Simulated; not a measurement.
# Lattice dynamics of TlBr (Pm-3m), part 3 of 3

Aim: the vibrations of TlBr (Pm-3m), their spectra, and whether the structure is stable.

DFT PBE, scalar-relativistic, plane waves, PAW; PAW set soft_1.

So far, highest frequency on the path or at a solved wavevector (cm⁻¹): step 7 (phonons on a q mesh) 99.6. Also lowest frequency on the path (cm⁻¹): step 7 -9.32. The relaxed cell has a = 4.052 Å (conventional setting).

### Step 8. The same by displaced supercells

Finite displacements in a 2×2×2 supercell give force constants from forces alone. They are exact at the wavevectors that the supercell holds, where they check the linear-response result.

input.yaml

```yaml
crystal:
  lattice:
    - [4.0524832478, 0.0, 0.0]
    - [0.0, 4.0524832478, 0.0]
    - [0.0, 0.0, 4.0524832478]
  atoms:
    - { symbol: Tl, position: [0.0, 0.0, 0.0] }
    - { symbol: Br, position: [0.5, 0.5, 0.5] }
kpoints:
  mp_grid: { grid: [12, 12, 12] }
hamiltonian:
  xc: pbe
  pseudopotentials: { kind: paw, paw: { folder: soft_1 } }
scf:
  occupations: { method: fixed }
output:
  eigenvalues: true
phonons:
  method: fd
  supercell: [2, 2, 2]
  temperatures: { t_max: 1000, t_step: 50 }
  qpath:
    path:
      - [[0.0, 0.0, 0.0], [0.0, 0.5, 0.0], [0.5, 0.5, 0.0], [0.0, 0.0, 0.0], [0.5, 0.5, 0.5], [0.0, 0.5, 0.0]]
      - [[0.5, 0.5, 0.5], [0.5, 0.5, 0.0]]
    npoints: 10
  non_analytic_term:
    high_frequency_dielectric_tensor: [[5.6939, 0.0, 0.0], [0.0, 5.6939, 0.0], [0.0, 0.0, 5.6939]]
    born_effective_charges:
      - { species: Tl, tensor: [[2.0557, 0.0, 0.0], [0.0, 2.0557, 0.0], [0.0, 0.0, 2.0557]] }
      - { species: Br, tensor: [[-2.0557, 0.0, 0.0], [0.0, -2.0557, 0.0], [0.0, 0.0, -2.0557]] }
    source: "zone-centre run at this cell"
```

The run is started by

```sh
> dft run input.yaml --threads 4 --pin off --max-ram 10240MiB --backend cpu --events-out ev --progress --plain --runs-dir out
```

Numbers of over 12 decimals in the logs are rounded to 6 here.

Log:

```text
[...]
Crystal: 16 atoms, lattice volume = 532.419 Å³
Basis set: ecut = 420 eV, 10395 PW (Γ), exchange–correlation on 120×120×120 points (8 copies of the dense FFT grid, shifted against one another)
Bands: 96, of which v1, the nominal top of the filled ones, is band 80 counted from 1 (79 counted from 0)
Symmetry: 384 space group operations
k-points: 20 of 216
[...]
SCF iter   1: F=—  HF=-113849.542381 eV  |F-HF|=—  |Δ(HF+E_count)|=         —  Δρ=2.58e-8  dr2=3.28e-12  ethr=1.00e-12  ⟨swp⟩=3.0  Hψ=4936  notcnv=0
[...]
SCF iter   2: F=-113849.542381 eV  HF=-113849.542381 eV  |F-HF|=1.46e-11  |Δ(HF+E_count)|=    0.00e0  Δρ=1.51e-8  dr2=9.99e-13  ethr=1.00e-12  ⟨swp⟩=3.0  Hψ=4530  notcnv=0
SCF 1 converged in 2 iterations: F = -113849.542381 eV  dr2 = 9.99e-13
[...]
Symmetry: 6 space group operations
k-points: 32 of 216 (time reversal used)
[...]
SCF iter   7: F=-113849.542379 eV  HF=-113849.542379 eV  |F-HF|=1.46e-11  |Δ(HF+E_count)|=    0.00e0  Δρ=7.38e-9  dr2=2.54e-13  ethr=1.00e-12  ⟨swp⟩=5.3  Hψ=13467  notcnv=0
SCF 2 converged in 7 iterations: F = -113849.542379 eV  dr2 = 2.54e-13
[...]
SCF iter   6: F=-113849.542378 eV  HF=-113849.542378 eV  |F-HF|=2.91e-11  |Δ(HF+E_count)|=  2.91e-11  Δρ=2.16e-8  dr2=2.78e-12  ethr=1.00e-12  ⟨swp⟩=6.0  Hψ=13986  notcnv=0
SCF 3 converged in 6 iterations: F = -113849.542378 eV  dr2 = 2.78e-12
[...]
SCF converged after 2 iterations
Free energy (F): -113849.542381 eV
[...]
Internal energy: -113849.542381 eV  (E = F + TS)
E sigma→0 (E₀):  -113849.542381 eV
Fermi energy:    4.531813 eV
[...]
--- Band table (eV; the first three rows and the last of 20) ---
  k-point 0: bands = [... 76 lower, 3.9885, 4.5318, 4.5318, 4.5318, 6.5312, 6.5312, 6.5312, 6.8895, ... 12 higher]
  k-point 1: bands = [... 76 lower, 3.9826, 4.3589, 4.4097, 4.4097, 6.7719, 6.7719, 6.8534, 7.0472, ... 12 higher]
  k-point 2: bands = [... 76 lower, 3.9667, 4.0374, 4.0589, 4.0589, 7.3210, 7.3210, 7.4701, 7.4701, ... 12 higher]
  k-point 19: bands = [... 76 lower, 4.0414, 4.0414, 4.0414, 4.0414, 9.0254, 9.0254, 9.0254, 9.0254, ... 12 higher]
--- Phonons: 2 displaced members + reference (amplitude 0.0025 Å, Σ member SCF iterations 13) ---
  symmetry images taken by strict's conditions (phonons.symmetry_images: auto; settled by no image being taken that strict refuses)
  ASR residual: 1.965e-4 → 0.000e0 eV/Å²; symmetrization residual: 1.650e-5 eV/Å²
  largest component of a force at the reference: 2.9e-28 eV/Å
  ASR residual per site (eV/Å²): 1.96e-4 1.96e-4
  Γ frequencies (cm⁻¹): 0.00 0.00 0.00 17.66 17.66 17.66
[...]
```

Elapsed: 79 s, on 4 threads of Arm Neoverse V1, shared host; peak memory 2.2 GiB; 5.2 min of CPU time.

Numbers from this step:

```yaml
atoms_in_the_supercell: 16
sum_rule_residual_before_enforcement: 1.96e-4 eV/Å²
lowest_frequency_on_the_path: -9.307 cm⁻¹
highest_frequency_on_the_path_or_at_a_solved_wavevector: 99.3 cm⁻¹
highest_optical_mode_at_the_zone_centre_no_lo_to_term: 17.66 cm⁻¹
lowest_optical_zone_centre_mode: 17.66 cm⁻¹
```

Interpolated from a 2×2×2 supercell, rough between the solved points, with the LO-TO term (at Γ the limit along the path; where Γ stands inside the path, tables give the limit on arrival). The phonon branches at the labelled points (cm⁻¹):

```csv
point,branch 1,branch 2,branch 3,branch 4,branch 5,branch 6
Γ,0,0,0,18,18,99
halfway,9,9,32,32,42,99
X,9,9,42,42,60,98
halfway,1,27,35,48,53,79
M,-9,24,36,36,57,57
halfway,6,29,33,39,52,86
Γ,0,0,0,18,18,99
halfway,26,26,38,52,52,78
R,36,36,36,79,79,79
halfway,22,29,43,51,59,74
X,9,9,42,42,60,98
jump to R,36,36,36,79,79,79
halfway,25,36,36,59,69,69
M,-9,24,36,36,57,57
```

The phonon branches as a text plot (rows in cm⁻¹):

```
     97 |*********             ******                   **
     93 |         *           *      **                *
     88 |
     83 |          *         *         *              *
     79 |                  **           *    ****    *    *
     74 |           *                    ****    ** *      *
     70 |                 *                 *     **       ***
     65 |            *   *                 *      **        *
     61 |      ***    * *                          **   **   ***
     56 |         ** ********            **          * *        *
     52 |     *     *        *          *           * *
     47 |    *    **          *        *             **
     43 |   *  ***  **    ***                       * ****    *
     38 |     *   **  * **   * *     ** ************      *
     34 |   **      ***********        *    **  ****      *******
     29 |           **   **  ****   ***  ***      * *       *   *
     25 |  *       *  ***     * *      **          ***       *
     20 |**       *            *** ****              **
     16 |                       * * *                 **      *
     11 |*   *****               * *                   ***
      7 | ***     **         ***** *                           *
      2 |*                 **     *
     -3 |
     -7 |           *******                                     *
         Γ      X      M          Γ            R        X|R     M
```

Tetrahedra on a 16×16×16 mesh, mean over bins of 1 cm-1. Interpolated from a 2×2×2 supercell, rough between the solved points. Table of phonon density of states by wavenumber; read off at these points:

```csv
wavenumber (cm⁻¹),phonon density of states (1/cm⁻¹/cell)
-9.5,6.0e-5
-6.5,0.0064
-3.5,0.00662
-0.5,0.007
2.5,0.0096
5.5,0.0197
8.5,0.0784
9.5,0.0968
11.5,0.0647
14.5,0.0568
17.5,0.0534
19.5,0.0597
22.5,0.0581
25.5,0.0696
28.5,0.0875
31.5,0.117
34.5,0.145
37.5,0.145
39.5,0.176
40.5,0.157
43.5,0.101
46.5,0.104
49.5,0.0398
52.5,0.0615
53.5,0.108
55.5,0.0843
58.5,0.0593
61.5,0.0369
64.5,0.0334
67.5,0.0349
70.5,0.0480
72.5,0.0741
75.5,0.0407
78.5,0.0273
81.5,0.0242
84.5,0.0236
87.5,0.0246
90.5,0.0244
93.5,0.0262
96.5,0.0273
99.5,8.3e-4
```

At Γ the two methods differ by at most 0.0 cm⁻¹.

### Step 9. Outcome

```json
{"space group after relaxation (within 0.01 Å)": "Pm-3m", "volume per atom": "33.3 Å³", "gap on the k-mesh": "2.00 eV", "highest optical mode at the zone centre (no LO-TO term)": "17.6 cm⁻¹", "top of the zone-centre spectrum with the field": "99.3 cm⁻¹", "lowest optical zone-centre mode": "17.6 cm⁻¹", "mean high-frequency dielectric constant": "5.69", "mean static dielectric constant": "181", "largest Born charge (third of the trace)": "2.06 e", "lowest mode on the q mesh (acoustic modes at Γ apart)": "-9.3 cm⁻¹", "highest frequency on the path or at a solved wavevector": "99.6 cm⁻¹", "imaginary modes on the 4×4×4 q mesh": "one or more, weakly"}
```

In words: No mode is clearly imaginary at the 10 irreducible wavevectors solved, but the lowest, 9.3i cm⁻¹, is too near zero to call. Without the field, the optical modes at Γ form one degenerate level at 18 cm⁻¹. The highest mode in this list at Γ, 17.6 cm⁻¹, is mostly motion of Br (72 % of the kinetic energy). With the macroscopic field of the longitudinal modes the top of the zone-centre spectrum lies at 99 cm⁻¹, against 18 cm⁻¹ without it. Lattice motion raises the mean dielectric constant from 5.694 to 180.6. The strongest infrared line is at 18 cm⁻¹. Finite displacements and linear response differ by 0.0 cm⁻¹ in the highest zone-centre mode. Spin-orbit coupling is left out, which can matter for the heavy elements here. These are harmonic frequencies at zero temperature: anharmonic shifts, linewidths and thermal expansion are left out.

[Logs are printed without paths, hosts, clocks, repeated set-up lines and the standing remarks that a program may print on its own settings, such as how far it seeks lower states.]

[Hosts, paths, dates, database ids (printed as entryN), source tags and the programs' standing remarks are cut or masked in the printed files.]
